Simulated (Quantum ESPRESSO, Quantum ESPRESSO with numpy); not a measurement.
# AlP under uniaxial strain along [110], part 3 of 3

How do the gap, the valleys and the masses of AlP change under stress along [110]? The cell was relaxed beforehand at this level; its volume lies 3.1 % over that of the starting entry.

Quantum ESPRESSO 7.5; DFT PBE, scalar-relativistic, plane waves, PseudoDojo norm-conserving pseudopotentials, table sr-pbe-0.4.1-standard.

So far, gap (eV): step 4 (band edges, strain +0 %) 1.63; step 8 (strain 0.005) 1.60; step 10 (strain -0.01) 1.54; step 12 (strain 0.01) 1.57; step 14 (strain -0.015) 1.50.

The database entry behind the starting cell differs from later determinations by our own check (0.1 to 0.3 % short, probably kX units), so it need not match the best structure at ambient conditions.

## 16. Band edges, strain +1.5 %

bands.in reads:

```
&control
  verbosity = 'high'
   calculation = 'bands'
   prefix = 'x'
   outdir = './tmp'
   pseudo_dir = './pseudo'
/
&system
  nbnd = 12
   ibrav = 0
   nat = 2
   ntyp = 2
   ecutwfc = 44.0
   occupations = 'smearing'
   smearing = 'gaussian'
   degauss = 0.001
/
&electrons
  diago_full_acc = .true.
  diago_thr_init = 1.0d-9
   conv_thr = 1.0d-10
   mixing_beta = 0.7
   electron_maxstep = 100
/
ATOMIC_SPECIES
 Al     26.9815  Al.upf
 P      30.9738  P.upf
CELL_PARAMETERS angstrom
     0.021115132    2.773410069    2.733721246
     2.773410069    0.021115132    2.733721246
     2.794525201    2.794525201    0.000000000
ATOMIC_POSITIONS crystal
 Al    -0.001101804  -0.001101804   0.001101804
 P      0.751101804   0.751101804   0.748898196
K_POINTS crystal
 159
   0.000000000  0.500000000  0.500000000 1
   0.000134423  0.517656077  0.517790500 1
   0.017656077  0.500134423  0.517790500 1
   0.017403410  0.517403410  0.500000000 1
   0.012579783  0.512579783  0.525159566 1
  -0.012389680  0.512389680  0.500000000 1
   0.012401121  0.524790801  0.512579783 1
  -0.012211018  0.500178662  0.512579783 1
      [... 151 more points cut here ...]
```

On the command line:

```
OMP_NUM_THREADS=1 mpirun -n 4 pw.x -nk 4 -in bands.in > bands.out
```

What it wrote:

```text
[banner, memory and clock lines left out]
Program PWSCF v.7.5

     Atomic positions and unit cell read from directory:
     ./tmp/x.save/

     Message from routine setup:
     using ibrav=0 with symmetry is DISCOURAGED, use correct ibrav instead

     G-vector sticks info

     bravais-lattice index     =            0
     lattice parameter (alat)  =       7.3591  a.u.
     unit-cell volume          =     283.7813 (a.u.)^3
     number of atoms/cell      =            2
     number of atomic types    =            2
     number of electrons       =         8.00
[...]
16.3238  16.5950  16.8255  17.3719

          k = 0.7021 0.0194-0.0000 (  1388 PWs)   bands (ev):

    -4.3893  -0.5018   2.7043   2.7090   6.4099   7.2705  15.2458  15.5587
    16.1550  16.6821  16.7652  17.5102

          k = 0.7021-0.0053 0.0248 (  1392 PWs)   bands (ev):

    -4.3894  -0.5019   2.7053   2.7075   6.4102   7.2707  15.3406  15.5181
    16.1809  16.4942  16.8613  17.4928

     [... levels at further points cut ...]
          k = 0.0107-0.0107-0.0107 (  1407 PWs)   bands (ev):

    -6.5979   4.6420   4.7360   4.7611   7.7339   9.1586   9.2404   9.3349
    13.3630  13.6083  14.8084  16.7219

     XML data file, pseudopotentials, collected wavefunctions
```

Wall time 8.9 s (4 MPI ranks of Arm Neoverse V1, shared host); peak memory 0.21 GiB; 35 s of CPU time.

Principal masses from central differences at 0.008 and 0.03 1/Å; none where several bands meet, where no mass tensor could be fitted or where the gap at the point is too small for a parabola; 0.04 and 0.08 1/Å away from Γ, extrapolated to zero step, since the plane-wave count jumps with k; none for the valence maximum, since another band lies close below it and the curvature changes within a few kT or between the two step lengths. Band extrema:

```csv
band,point,k1,k2,k3,valleys in the zone,degeneracy,E - E_VBM (eV),direct gap there (eV),m1 (m_e),m2 (m_e),m3 (m_e),DOS mass of one valley (m_e),conductivity mass (m_e),non-parabolicity (1/eV)
conduction,X,0,0.5,0.5,2,1,1.621,3.667,0.249,0.252,0.814,0.371,0.326,-
conduction,X,0.5,0.5,0,1,1,1.535,3.59,0.216,0.322,0.816,0.384,0.335,-
valence,Γ,0,0,0,1,1,0,2.951,-,-,-,-,-,-
```

The gap is 1.535 eV, -91 meV against the first member of the series.

## 17. Cell, strain -2 %

The cell differs from the one that the last finished run ended in (c 3.952 → 3.816 Å, α 59.5 → 60.7°, β 59.5 → 60.7°; other edges change by under 0.2 %).

relax.in reads:

```
&control
   calculation = 'relax'
   prefix = 'x'
   outdir = './tmp'
   pseudo_dir = './pseudo'
   tprnfor = .true.
   tstress = .true.
   forc_conv_thr = 1.5d-04
   etot_conv_thr = 1.0d-06
   nstep = 40
/
&system
   ibrav = 0
   nat = 2
   ntyp = 2
   ecutwfc = 44.0
   occupations = 'smearing'
   smearing = 'gaussian'
   degauss = 0.001
/
&electrons
   conv_thr = 1.0d-10
   mixing_beta = 0.7
   electron_maxstep = 100
/
&ions
/
ATOMIC_SPECIES
 Al     26.9815  Al.upf
 P      30.9738  P.upf
CELL_PARAMETERS angstrom
    -0.028153509    2.726315772    2.779234203
     2.726315772   -0.028153509    2.779234203
     2.698162263    2.698162263    0.000000000
ATOMIC_POSITIONS crystal
 Al     0.000000000   0.000000000   0.000000000
 P      0.750000000   0.750000000   0.750000000
K_POINTS automatic
 8 8 8 0 0 0
```

On the command line:

```
OMP_NUM_THREADS=1 mpirun -n 4 pw.x -nk 4 -in relax.in > relax.out
```

What it wrote:

```text
[banner, memory and clock lines left out]
Program PWSCF v.7.5

     Message from routine setup:
     using ibrav=0 with symmetry is DISCOURAGED, use correct ibrav instead

     G-vector sticks info

     bravais-lattice index     =            0
     lattice parameter (alat)  =       7.3573  a.u.
     unit-cell volume          =     278.7775 (a.u.)^3
     number of atoms/cell      =            2
     number of atomic types    =            2
[...]
bfgs converged in   5 scf cycles and   4 bfgs steps
     (criteria: energy <  1.0E-06 Ry, force <  1.5E-04 Ry/Bohr)

     End of BFGS Geometry Optimization

     Final energy             =     -18.5770577169 Ry

     File ./tmp/x.bfgs deleted, as requested
Begin final coordinates

ATOMIC_POSITIONS (crystal)
Al               0.0015019606        0.0015019606       -0.0015019606
P                0.7484980394        0.7484980394        0.7515019606
End final coordinates

     XML data file, charge density, pseudopotentials, collected wavefunctions
[key lines of the parts left out:]
!    total energy              =     -18.57705772 Ry
the Fermi energy is     6.0869 ev
convergence has been achieved in   1 iterations
```

Elapsed: 11 s, on 4 MPI ranks; peak memory 0.21 GiB; 43 s of CPU time.

With a free strain of +0.04 % and +0.95 %, built into this cell, the stress on the free axes is gone.

## 18. Band edges, strain -2 %

bands.in reads:

```
&control
  verbosity = 'high'
   calculation = 'bands'
   prefix = 'x'
   outdir = './tmp'
   pseudo_dir = './pseudo'
/
&system
  nbnd = 12
   ibrav = 0
   nat = 2
   ntyp = 2
   ecutwfc = 44.0
   occupations = 'smearing'
   smearing = 'gaussian'
   degauss = 0.001
/
&electrons
  diago_full_acc = .true.
  diago_thr_init = 1.0d-9
   conv_thr = 1.0d-10
   mixing_beta = 0.7
   electron_maxstep = 100
/
ATOMIC_SPECIES
 Al     26.9815  Al.upf
 P      30.9738  P.upf
CELL_PARAMETERS angstrom
    -0.028153509    2.726315772    2.779234203
     2.726315772   -0.028153509    2.779234203
     2.698162263    2.698162263    0.000000000
ATOMIC_POSITIONS crystal
 Al     0.001501961   0.001501961  -0.001501961
 P      0.748498039   0.748498039   0.751501961
K_POINTS crystal
 159
   0.000000000  0.500000000  0.500000000 1
  -0.000179231  0.517356265  0.517177034 1
   0.017356265  0.499820769  0.517177034 1
   0.017693154  0.517693154  0.500000000 1
   0.012145998  0.512145998  0.524291995 1
  -0.012399468  0.512399468  0.500000000 1
   0.012384214  0.524783682  0.512145998 1
  -0.012637685  0.499761783  0.512145998 1
      [... 151 more points cut here ...]
```

On the command line:

```
OMP_NUM_THREADS=1 mpirun -n 4 pw.x -nk 4 -in bands.in > bands.out
```

What it wrote:

```text
[banner, memory and clock lines left out]
Program PWSCF v.7.5

     Atomic positions and unit cell read from directory:
     ./tmp/x.save/

     Message from routine setup:
     using ibrav=0 with symmetry is DISCOURAGED, use correct ibrav instead

     G-vector sticks info

     bravais-lattice index     =            0
     lattice parameter (alat)  =       7.3573  a.u.
     unit-cell volume          =     278.7775 (a.u.)^3
     number of atoms/cell      =            2
     number of atomic types    =            2
     number of electrons       =         8.00
[...]
16.7523  16.8784  17.1165  17.5615

          k = 0.7141 0.0322 0.0000 (  1358 PWs)   bands (ev):

    -4.2210  -0.3178   2.7588   2.7649   6.4858   7.3330  15.6000  15.7971
    16.5763  16.7987  17.1664  17.6777

          k = 0.7141 0.0074 0.0248 (  1356 PWs)   bands (ev):

    -4.2208  -0.3177   2.7605   2.7639   6.4854   7.3327  15.5152  15.8195
    16.5008  16.9584  17.1652  17.7007

     [... levels at further points cut ...]
          k = 0.0107-0.0107-0.0107 (  1389 PWs)   bands (ev):

    -6.5305   4.8049   4.8267   5.0099   8.0382   9.2973   9.4730   9.5555
    13.4974  13.8521  15.0974  16.7580

     XML data file, pseudopotentials, collected wavefunctions
```

Run time: 7.7 s. Hardware: 4 MPI ranks; peak memory 0.21 GiB; 30 s of CPU time.

Principal masses from central differences at 0.008 and 0.03 1/Å; none where several bands meet, where no mass tensor could be fitted or where the gap at the point is too small for a parabola; 0.04 and 0.08 1/Å away from Γ, extrapolated to zero step, since the plane-wave count jumps with k. Band extrema:

```csv
band,point,k1,k2,k3,valleys in the zone,degeneracy,E - E_VBM (eV),direct gap there (eV),m1 (m_e),m2 (m_e),m3 (m_e),DOS mass of one valley (m_e),conductivity mass (m_e),non-parabolicity (1/eV)
conduction,X,0,0.5,0.5,2,1,1.45,3.688,0.252,0.256,0.799,0.372,0.329,-
conduction,X,0.5,0.5,0,1,1,1.527,3.505,0.199,0.32,0.796,0.37,0.319,-
valence,Γ,0,0,0,1,1,0,3.006,0.147,0.579,7.18,0.849,0.347,-
```

The gap is 1.450 eV, -176 meV against the first member of the series.

## 19. Cell, strain +2 %

The cell differs from the one that the last finished run ended in (c 3.816 → 3.972 Å, α 60.7 → 59.3°, β 60.7 → 59.3°; other edges change by under 0.2 %).

Changes to relax.in since step 17:

```diff
@@ -31,5 +31,5 @@
 CELL_PARAMETERS angstrom
-    -0.028153509    2.726315772    2.779234203
-     2.726315772   -0.028153509    2.779234203
-     2.698162263    2.698162263    0.000000000
+     0.028015848    2.780275487    2.726668750
+     2.780275487    0.028015848    2.726668750
+     2.808291335    2.808291335    0.000000000
 ATOMIC_POSITIONS crystal
```

On the command line:

```
OMP_NUM_THREADS=1 mpirun -n 4 pw.x -nk 4 -in relax.in > relax.out
```

What it wrote:

```text
[banner, memory and clock lines left out]
Program PWSCF v.7.5

     Message from routine setup:
     using ibrav=0 with symmetry is DISCOURAGED, use correct ibrav instead

     G-vector sticks info

     bravais-lattice index     =            0
     lattice parameter (alat)  =       7.3591  a.u.
     unit-cell volume          =     284.4399 (a.u.)^3
     number of atoms/cell      =            2
     number of atomic types    =            2
[...]
bfgs converged in   5 scf cycles and   4 bfgs steps
     (criteria: energy <  1.0E-06 Ry, force <  1.5E-04 Ry/Bohr)

     End of BFGS Geometry Optimization

     Final energy             =     -18.5770907348 Ry

     File ./tmp/x.bfgs deleted, as requested
Begin final coordinates

ATOMIC_POSITIONS (crystal)
Al              -0.0014574649       -0.0014574649        0.0014574649
P                0.7514574649        0.7514574649        0.7485425351
End final coordinates

     XML data file, charge density, pseudopotentials, collected wavefunctions
[key lines of the parts left out:]
!    total energy              =     -18.57709073 Ry
the Fermi energy is     5.8753 ev
convergence has been achieved in   1 iterations
```

Wall time 11 s (4 MPI ranks); peak memory 0.21 GiB.

With a free strain of -0.03 % and -0.97 %, built into this cell, the stress on the free axes is gone.

## 20. Band edges, strain +2 %

bands.in reads:

```
&control
  verbosity = 'high'
   calculation = 'bands'
   prefix = 'x'
   outdir = './tmp'
   pseudo_dir = './pseudo'
/
&system
  nbnd = 12
   ibrav = 0
   nat = 2
   ntyp = 2
   ecutwfc = 44.0
   occupations = 'smearing'
   smearing = 'gaussian'
   degauss = 0.001
/
&electrons
  diago_full_acc = .true.
  diago_thr_init = 1.0d-9
   conv_thr = 1.0d-10
   mixing_beta = 0.7
   electron_maxstep = 100
/
ATOMIC_SPECIES
 Al     26.9815  Al.upf
 P      30.9738  P.upf
CELL_PARAMETERS angstrom
     0.028015848    2.780275487    2.726668750
     2.780275487    0.028015848    2.726668750
     2.808291335    2.808291335    0.000000000
ATOMIC_POSITIONS crystal
 Al    -0.001457465  -0.001457465   0.001457465
 P      0.751457465   0.751457465   0.748542535
K_POINTS crystal
 159
   0.000000000  0.500000000  0.500000000 1
   0.000178354  0.517699783  0.517878138 1
   0.017699783  0.500178354  0.517878138 1
   0.017358512  0.517358512  0.500000000 1
   0.012641753  0.512641753  0.525283505 1
  -0.012389521  0.512389521  0.500000000 1
   0.012400437  0.524789959  0.512641753 1
  -0.012148206  0.500241315  0.512641753 1
      [... 151 more points cut here ...]
```

On the command line:

```
OMP_NUM_THREADS=1 mpirun -n 4 pw.x -nk 4 -in bands.in > bands.out
```

What it wrote:

```text
[banner, memory and clock lines left out]
Program PWSCF v.7.5

     Atomic positions and unit cell read from directory:
     ./tmp/x.save/

     Message from routine setup:
     using ibrav=0 with symmetry is DISCOURAGED, use correct ibrav instead

     G-vector sticks info

     bravais-lattice index     =            0
     lattice parameter (alat)  =       7.3591  a.u.
     unit-cell volume          =     284.4399 (a.u.)^3
     number of atoms/cell      =            2
     number of atomic types    =            2
     number of electrons       =         8.00
[...]
16.2721  16.5227  16.8311  17.3490

          k = 0.7004 0.0177-0.0000 (  1395 PWs)   bands (ev):

    -4.4102  -0.5258   2.6995   2.7050   6.4016   7.2653  15.1296  15.5297
    16.1240  16.6761  16.7080  17.4867

          k = 0.7004-0.0071 0.0248 (  1394 PWs)   bands (ev):

    -4.4104  -0.5259   2.7010   2.7028   6.4020   7.2656  15.2334  15.4971
    16.1489  16.4336  16.8401  17.4634

     [... levels at further points cut ...]
          k = 0.0107-0.0107-0.0107 (  1407 PWs)   bands (ev):

    -6.6060   4.5975   4.7263   4.7533   7.6831   9.1101   9.2215   9.3422
    13.2977  13.6249  14.7730  16.6484

     XML data file, pseudopotentials, collected wavefunctions
```

The job ended after 8.8 s (4 MPI ranks; peak memory 0.21 GiB).

Principal masses from central differences at 0.008 and 0.03 1/Å; none where several bands meet, where no mass tensor could be fitted or where the gap at the point is too small for a parabola; 0.04 and 0.08 1/Å away from Γ, extrapolated to zero step, since the plane-wave count jumps with k; none for the valence maximum, since another band lies close below it and the curvature changes within a few kT or between the two step lengths. Band extrema:

```csv
band,point,k1,k2,k3,valleys in the zone,degeneracy,E - E_VBM (eV),direct gap there (eV),m1 (m_e),m2 (m_e),m3 (m_e),DOS mass of one valley (m_e),conductivity mass (m_e),non-parabolicity (1/eV)
conduction,X,0,0.5,0.5,2,1,1.619,3.663,0.248,0.252,0.815,0.371,0.325,-
conduction,X,0.5,0.5,0,1,1,1.498,3.557,0.207,0.353,0.817,0.391,0.338,-
valence,Γ,0,0,0,1,1,0,2.908,-,-,-,-,-,-
```

The gap is 1.498 eV, -127 meV against the first member of the series.

## 21. The series

This step: DFT PBE, scalar-relativistic, plane waves, PseudoDojo norm-conserving pseudopotentials, table sr-pbe-0.4.1-standard (Quantum ESPRESSO with numpy post-processing).

Strain along 110 imposed, the two axes across it free; first free axis [1-10], second 001. Series, by row:

```csv
imposed strain,strain of the first free axis,strain of the second free axis,pressure (GPa),volume (Å³/atom),gap (eV),VBM,CBM,electron conductivity mass (m_e),hole conductivity mass (m_e),next valence level below the top (eV),next conduction valley above the bottom (eV)
-0.02,4.50e-4,0.00945,0.86,20.66,1.45,Γ,"X (0,0.5,0.5)",0.329,0.347,-,0.0772
-0.015,3.40e-4,0.00708,0.64,20.71,1.496,Γ,"X (0,0.5,0.5)",0.328,0.346,-,0.0616
-0.01,4.00e-4,0.0045,0.43,20.76,1.54,Γ,"X (0,0.5,0.5)",0.328,0.346,0.0866,0.0419
-0.005,2.00e-4,0.00225,0.21,20.82,1.583,Γ,"X (0,0.5,0.5)",0.328,-,0.0424,0.0224
0,0,0,0,20.87,1.625,Γ,"X (0,0.5,0.5)",0.327,0.569,-,-
0.005,-2.00e-4,-0.00225,-0.21,20.92,1.598,Γ,"X (0.5,0.5,0)",0.33,0.903,0.001,0.0252
0.01,-2.30e-4,-0.00472,-0.41,20.98,1.567,Γ,"X (0.5,0.5,0)",0.332,-,0.0041,0.0546
0.015,-3.40e-4,-0.00708,-0.61,21.03,1.535,Γ,"X (0.5,0.5,0)",0.335,-,0.006,0.086
0.02,-3.50e-4,-0.00965,-0.8,21.07,1.498,Γ,"X (0.5,0.5,0)",0.338,-,0.0093,0.121
```

## 22. Results

```
strain -2 %   : gap 1.450 eV, electron conductivity mass 0.329 mₑ
strain -1.5 % : gap 1.496 eV, electron conductivity mass 0.328 mₑ
strain -1 %   : gap 1.540 eV, electron conductivity mass 0.328 mₑ
strain -0.5 % : gap 1.583 eV, electron conductivity mass 0.328 mₑ
strain +0 %   : gap 1.625 eV, electron conductivity mass 0.327 mₑ
strain +0.5 % : gap 1.598 eV, electron conductivity mass 0.33 mₑ
strain +1 %   : gap 1.567 eV, electron conductivity mass 0.332 mₑ
strain +1.5 % : gap 1.535 eV, electron conductivity mass 0.335 mₑ
strain +2 %   : gap 1.498 eV, electron conductivity mass 0.338 mₑ
```

What this shows: Under compression the gap changes by -88 meV for each per cent of compression (line through 5 points, worst residual 2 meV). Under tension the gap changes by -63 meV for each per cent of tension (line through 5 points, worst residual 3 meV). At small strain [1-10] responds with -0.04 times the imposed strain, and [001] with -0.46 times. The strain splits the valence top: the next level lies 87 meV below it at -1 % and 4 meV below it at +1 %. Without spin–orbit coupling, spacings that are not well above its splitting, and the hole masses, are not those of the real crystal. The structure type is kept, and no dislocations or phase changes relieve the strain. Valleys keep the names that they have in the unstrained crystal. The electron mass in the table averages three directions; which valleys are lowest decides the masses in and across the plane. Masses in the series are curvatures where the edge is a single band and thermal averages where it is degenerate or crowded, so they are not all alike in kind. Semilocal functionals usually give gaps that are too small, and light masses that are too light along with them.

[Launcher and loader lines and one remark on files are left out of these logs.]

[Logs are printed without paths, hosts, clocks, repeated set-up lines and the standing remarks that a program may print on its own settings, such as how far it seeks lower states.]

[Hosts, paths, dates, database ids (printed as entryN), source tags and the programs' standing remarks are cut or masked in the printed files.]
